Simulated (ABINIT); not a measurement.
## SnS2 (P6_3mc): G0W0 with ABINIT, start to end

Wanted: ground state, empty states, screening and self-energy for SnS2 (P6_3mc).

Calculated with ABINIT 10.8.3; LDA and many-body steps on it, plane waves.

## (1) Starting point

Symmetry: P6_3mc, No. 186, hexagonal system. Conventional cell: a = 3.676 Å, b = 3.676 Å, c = 12.339 Å, α = 90.00°, β = 90.00°, γ = 120.00°. Nearest to Sn lie 6 S at 2.58 Å. S has 3 Sn at 2.58 Å nearest. Nearest to S lie 3 Sn at 2.58 Å. Farther neighbours and most contacts between anions are not listed.

The cell and positions are those that the Materials Project relaxed with its own functionals (PBE, PBE+U or r2SCAN), kept fixed. This is not the form that SnS2 usually takes at ambient conditions.

## (2) Ground state

This step: ABINIT 10.8.3; DFT, LDA, plane waves, norm-conserving pseudopotentials.

The ground-state density comes first.

File run.abi:

```
acell 3*1.0 Angstrom
rprim 
  3.675846880480 -0.000000000020 0.000000000000
  -1.837923440222 3.183376778928 0.000000000000
  0.000000000000 0.000000000000 12.338948620000
ntypat 2
znucl 50 16
natom 6
typat 1 1 2 2 2 2
xred 
  0.333333333333 0.666666666667 0.625000000000
  0.666666666667 0.333333333333 0.125000000000
  0.666666666667 0.333333333333 0.743404120000
  0.333333333333 0.666666666667 0.243404120000
  0.000000000000 0.000000000000 0.006587810000
  0.000000000000 0.000000000000 0.506587810000
pp_dirpath "pseudos"
pseudos "Sn.upf, S.upf"
ecut 38
ngkpt 6 6 2
nshiftk 1
shiftk 0 0 0
kptopt 1
chksymbreak 0
nband 41
occopt 1
tolvrs 1e-08
nstep 60
prtwf 0
optforces 0
optstress 0
indata_prefix "in"
outdata_prefix "out"
tmpdata_prefix "tmp"
```

The run is started by

```sh
$ OMP_NUM_THREADS=1 mpirun -n 4 abinit run.abi > log
```

Numbers of over 12 decimals in the logs are rounded to 6 here.

Log:

```text
.Version 10.8.3 of ABINIT. v10.8.2 released Aug 2026.

 Symmetries : space group P6_3 m c (#186); Bravais hP (primitive hexag.)
================================================================================
 Values of the parameters that define the memory need of the present run
     intxc =       0    ionmov =       0      iscf =       7    lmnmax =       6
     lnmax =       6     mgfft =     135  mpssoang =       3    mqgrid =    6471
     natom =       6  nloc_mem =       1    nspden =       1   nspinor =       1
    nsppol =       1      nsym =      12    n1xccc =    2501    ntypat =       2
    occopt =       1   xclevel =       1
-    mband =          41        mffmem =           1         mkmem =           4
       mpw =       10932          nfft =      216000          nkpt =          14
================================================================================
  Rough estimation (10% accuracy) of disk space for files :
================================================================================

--------------------------------------------------------------------------------
------------- Echo of variables that govern the present computation ------------
--------------------------------------------------------------------------------
 -outvars: echo values of preprocessed input variables --------
            acell      1.8897261259E+00  1.8897261259E+00  1.8897261259E+00 Bohr

      chksymbreak           0
             ecut      3.80000000E+01 Hartree
-          fftalg         312

              ixc       -1012
              kpt      0.00000000E+00  0.00000000E+00  0.00000000E+00
                       1.66666667E-01  0.00000000E+00  0.00000000E+00
                       3.33333333E-01  0.00000000E+00  0.00000000E+00
                       5.00000000E-01  0.00000000E+00  0.00000000E+00
                       1.66666667E-01  1.66666667E-01  0.00000000E+00
                       3.33333333E-01  1.66666667E-01  0.00000000E+00
                       3.33333333E-01  3.33333333E-01  0.00000000E+00
                       0.00000000E+00  0.00000000E+00  5.00000000E-01
                       1.66666667E-01  0.00000000E+00  5.00000000E-01
                       3.33333333E-01  0.00000000E+00  5.00000000E-01
                       5.00000000E-01  0.00000000E+00  5.00000000E-01
[...]
kptrlatt        6    0    0      0    6    0      0    0    2
          kptrlen      4.16780633E+01
P           mkmem           4
            natom           6
            nband          41
            ngfft          40      40     135
             nkpt          14
            nstep          60
             nsym          12
           ntypat           2
              occ      2.000000  2.000000  2.000000  2.000000  2.000000  2.000000
                       2.000000  2.000000  2.000000  2.000000  2.000000  2.000000
                       2.000000  2.000000  2.000000  2.000000  2.000000  2.000000
                       2.000000  2.000000  2.000000  2.000000  2.000000  2.000000
                       2.000000  2.000000  2.000000  2.000000  2.000000  2.000000
                       2.000000  2.000000  2.000000  2.000000  0.000000  0.000000
                       0.000000  0.000000  0.000000  0.000000  0.000000
        optforces           0
        optstress           0
            prtwf           0
            rprim      3.6758468805E+00 -2.0000000000E-11  0.0000000000E+00
[...]
spgroup         186

           tolvrs      1.00000000E-08

             xred      3.3333333333E-01  6.6666666667E-01  6.2500000000E-01
[...]
znucl       50.00000   16.00000

================================================================================

 chkinp: Checking input parameters for consistency.

================================================================================
== DATASET  1 ==================================================================
-   mpi_nproc: 4, omp_nthreads: 1 (-1 if OMP is not activated)

--- !DatasetInfo
iteration_state: {dtset: 1, }
dimensions: {natom: 6, nkpt: 14, mband: 41, nsppol: 1, nspinor: 1, nspden: 1, mpw: 10932, }
cutoff_energies: {ecut:  38.0, pawecutdg:  -1.0, }
electrons: {nelect:   6.80000000E+01, charge:   0.00000000E+00, occopt:   1.00000000E+00, tsmear:   1.00000000E-02, }

 Real(R)+Recip(G) space primitive vectors, cartesian coordinates (Bohr,Bohr^-1):
 R(1)=  6.9463439  0.0000000  0.0000000  G(1)=  0.1439606  0.0831157  0.0000000
 R(2)= -3.4731719  6.0157103  0.0000000  G(2)=  0.0000000  0.1662314  0.0000000
 R(3)=  0.0000000  0.0000000 23.3172336  G(3)=  0.0000000  0.0000000  0.0428867
 Unit cell volume ucvol=  9.7436172E+02 bohr^3
 Angles (23,13,12)=  9.00000000E+01  9.00000000E+01  1.20000000E+02 degrees

 getcut: wavevector=  0.0000  0.0000  0.0000  ngfft=  40  40 135
         ecut(hartree)=     38.000   => boxcut(ratio)=   2.07096

--- Pseudopotential description ------------------------------------------------
- Sn Generated using ONCVPSP code by D. R. Hamann
- 50.00000  22.00000  180309                  znucl, zion, pspdat
12 -1012 2 -1 1608                            pspcod,pspxc,lmax,lloc,mmax
     nproj     2     2     2
  pspatm : epsatm=   27.51067946
         --- l  ekb(1:nproj) -->
[...]
pspatm: atomic psp has been read  and splines computed

- S Generated using ONCVPSP code by D. R. Hamann
- 16.00000   6.00000  180309                  znucl, zion, pspdat
12 -1012 2 -1 1132                            pspcod,pspxc,lmax,lloc,mmax
     nproj     2     2     2
  pspatm : epsatm=    8.64647033
         --- l  ekb(1:nproj) -->
[...]
pspatm: atomic psp has been read  and splines computed

   6.09329234E+03                                ecore*ucvol(ha*bohr**3)
--------------------------------------------------------------------------------

_setup2: Arith. and geom. avg. npw (full set) are   10902.625   10902.599

================================================================================

--- !BeginCycle
iteration_state: {dtset: 1, }
solver: {iscf: 7, nstep: 60, nline: 4, wfoptalg: 0, }
tolerances: {tolvrs: 1.00E-08, }

     iter   Etot(hartree)      deltaE(h)  residm     vres2
 ETOT  1  -485.45448933936    -4.855E+02 3.337E-01 7.714E+02
 ETOT  2  -487.27039303752    -1.816E+00 7.453E-03 2.064E+02
 ETOT  3  -487.28655278143    -1.616E-02 2.452E-03 4.631E+00
 ETOT  4  -487.28676648402    -2.137E-04 1.067E-03 9.677E-01
 ETOT  5  -487.28681014622    -4.366E-05 3.360E-04 5.902E-02
 ETOT  6  -487.28681583737    -5.691E-06 2.407E-04 2.833E-03
 ETOT  7  -487.28681592177    -8.440E-08 1.004E-04 3.574E-04
 ETOT  8  -487.28681593456    -1.278E-08 1.205E-04 2.557E-05
 ETOT  9  -487.28681593659    -2.039E-09 5.380E-05 1.079E-06
 ETOT 10  -487.28681593673    -1.384E-10 1.228E-04 4.150E-08
 ETOT 11  -487.28681593678    -4.763E-11 4.325E-05 1.301E-09

 At SCF step   11       vres2   =  1.30E-09 < tolvrs=  1.00E-08 =>converged.

--- !ResultsGS
iteration_state: {dtset: 1, }
comment   : Summary of ground state results
lattice_vectors:
- [  6.9463439,  -0.0000000,   0.0000000, ]
- [ -3.4731719,   6.0157103,   0.0000000, ]
- [  0.0000000,   0.0000000,  23.3172336, ]
lattice_lengths: [   6.94634,    6.94634,   23.31723, ]
lattice_angles: [ 90.000,  90.000, 120.000, ] # degrees, (23, 13, 12)
lattice_volume:   9.7436172E+02
convergence: {deltae: -4.763E-11, res2:  1.301E-09, residm:  4.325E-05, diffor:  0.000E+00, }
etotal    :  -4.87286816E+02
entropy   :   0.00000000E+00
fermie    :   1.37143608E-01
cartesian_stress_tensor: null
pressure_GPa: null
xred      :
- [  3.3333E-01,   6.6667E-01,   6.2500E-01, Sn]
- [  6.6667E-01,   3.3333E-01,   1.2500E-01, Sn]
- [  6.6667E-01,   3.3333E-01,   7.4340E-01,  S]
- [  3.3333E-01,   6.6667E-01,   2.4340E-01,  S]
- [  1.8504E-17,   1.1102E-16,   6.5878E-03,  S]
- [  1.8504E-17,   1.1102E-16,   5.0659E-01,  S]
cartesian_forces: null
force_length_stats: {min: null, max: null, mean: null, }

 Integrated electronic density in atomic spheres:
 ------------------------------------------------
 Atom  Sphere_radius  Integrated_density
[...]
================================================================================

 ----iterations are completed or convergence reached----

 Mean square residual over all n,k,spin=   22.181E-08; max=  43.253E-06
 reduced coordinates (array xred) for    6 atoms
[...]
0.666666666667      0.333333333333      0.125000000000
       0.666666666667      0.333333333333      0.743404120000
       0.333333333333      0.666666666667      0.243404120000
       0.000000000000      0.000000000000      0.006587810000
       0.000000000000      0.000000000000      0.506587810000
 rms dE/dt=  0.0000E+00; max dE/dt=  0.0000E+00; dE/dt below (all hartree)
    1       0.000000000000      0.000000000000      0.000000000000
    2       0.000000000000      0.000000000000      0.000000000000
    3       0.000000000000      0.000000000000      0.000000000000
    4       0.000000000000      0.000000000000      0.000000000000
    5       0.000000000000      0.000000000000      0.000000000000
    6       0.000000000000      0.000000000000      0.000000000000

 cartesian coordinates (angstrom) at end:
    1      1.2e-11     2.122251     7.711843
    2      1.837923     1.061126     1.542369
    3      1.837923     1.061126     9.172825
    4      1.2e-11     2.122251     3.003351
    5     -0.000000     0.000000     0.081287
    6     -0.000000     0.000000     6.250761
 length scales=  1.889726125908  1.889726125908  1.889726125908 bohr
              =  1.000000000000  1.000000000000  1.000000000000 angstroms
 prteigrs : about to open file out_EIG
 Fermi (or HOMO) energy (hartree) =   0.13714   Average Vxc (hartree)=  -0.36209
 Eigenvalues (hartree) for nkpt=  14  k points:
 kpt#   1, nband= 41, wtk=  0.01389, kpt=  0.0000  0.0000  0.0000 (reduced coord)
  -4.58189   -4.58189   -2.96141   -2.96141   -2.96141   -2.96141   -2.96132   -2.96131
  -0.62512   -0.62512   -0.62512   -0.62512   -0.62350   -0.62345   -0.62253   -0.62253
  -0.62250   -0.62250   -0.36106   -0.35752   -0.29585   -0.28783   -0.05846   -0.03188
   0.07995    0.11472    0.11472    0.11703    0.11703    0.12935    0.12935    0.13211
   0.13211    0.13541    0.20193    0.23940    0.26637    0.26926    0.32726    0.32863
   0.33009
 prteigrs : prtvol=0 or 1, do not print more k-points.

--- !EnergyTerms
iteration_state     : {dtset: 1, }
comment             : Components of total free energy in Hartree
kinetic             :  1.69445384308815E+02
hartree             :  2.11718634097645E+02
xc                  : -6.62702258380836E+01
Ewald energy        : -2.09776794022046E+02
psp_core            :  6.25362450298747E+00
local_psp           : -5.91474515337559E+02
non_local_psp       : -7.18292364853880E+00
total_energy        : -4.87286815936781E+02
total_energy_eV     : -1.32597497610300E+04
band_energy         : -6.75962706150760E+01

== END DATASET(S) ==============================================================
================================================================================

 -outvars: echo values of variables after computation  --------
           etotal     -4.8728681594E+02
            nband          41
             nkpt          14
          spgroup         186
 [... the other variables as echoed above ...]

 Calculation completed.
```

The job ended after 79 s (4 MPI ranks of Arm Neoverse V1, shared host; peak memory 0.53 GiB).

Numbers from this step:

| Quantity | Value |
| --- | --- |
| total energy | -13259.7498 eV |
| gap | 1.226 eV |
| k of the valence top | 0.1667, 0.1667, 0 |
| k of the conduction bottom | 0.5, 0, 0 |
| least direct gap | 1.436 eV |

The gap is indirect, with the least direct gap 0.21 eV higher.

(Part 1 of 3 ends here.)

[Paths, hosts, dates, memory and timing lines, banners, echoed tables and standing remarks are left out of the program output.]

[Logs are printed without paths, hosts, clocks, repeated set-up lines and the standing remarks that a program may print on its own settings, such as how far it seeks lower states.]

[Runs of the session that timed out or met a known fault of the program may be left out.]

[Hosts, paths, dates, database ids (printed as entryN), source tags and the programs' standing remarks are cut or masked in the printed files.]

[G0W0 gaps are taken among the corrected bands and points alone; a level outside them can change the order at an edge.]

[Where the unnamed code stands beside ABINIT at settings called matched, ABINIT's density can come from a denser mesh and the files from another edition; pairs whose starting gaps differed by over 0.03 eV were left out, so agreement reads better than it is.]
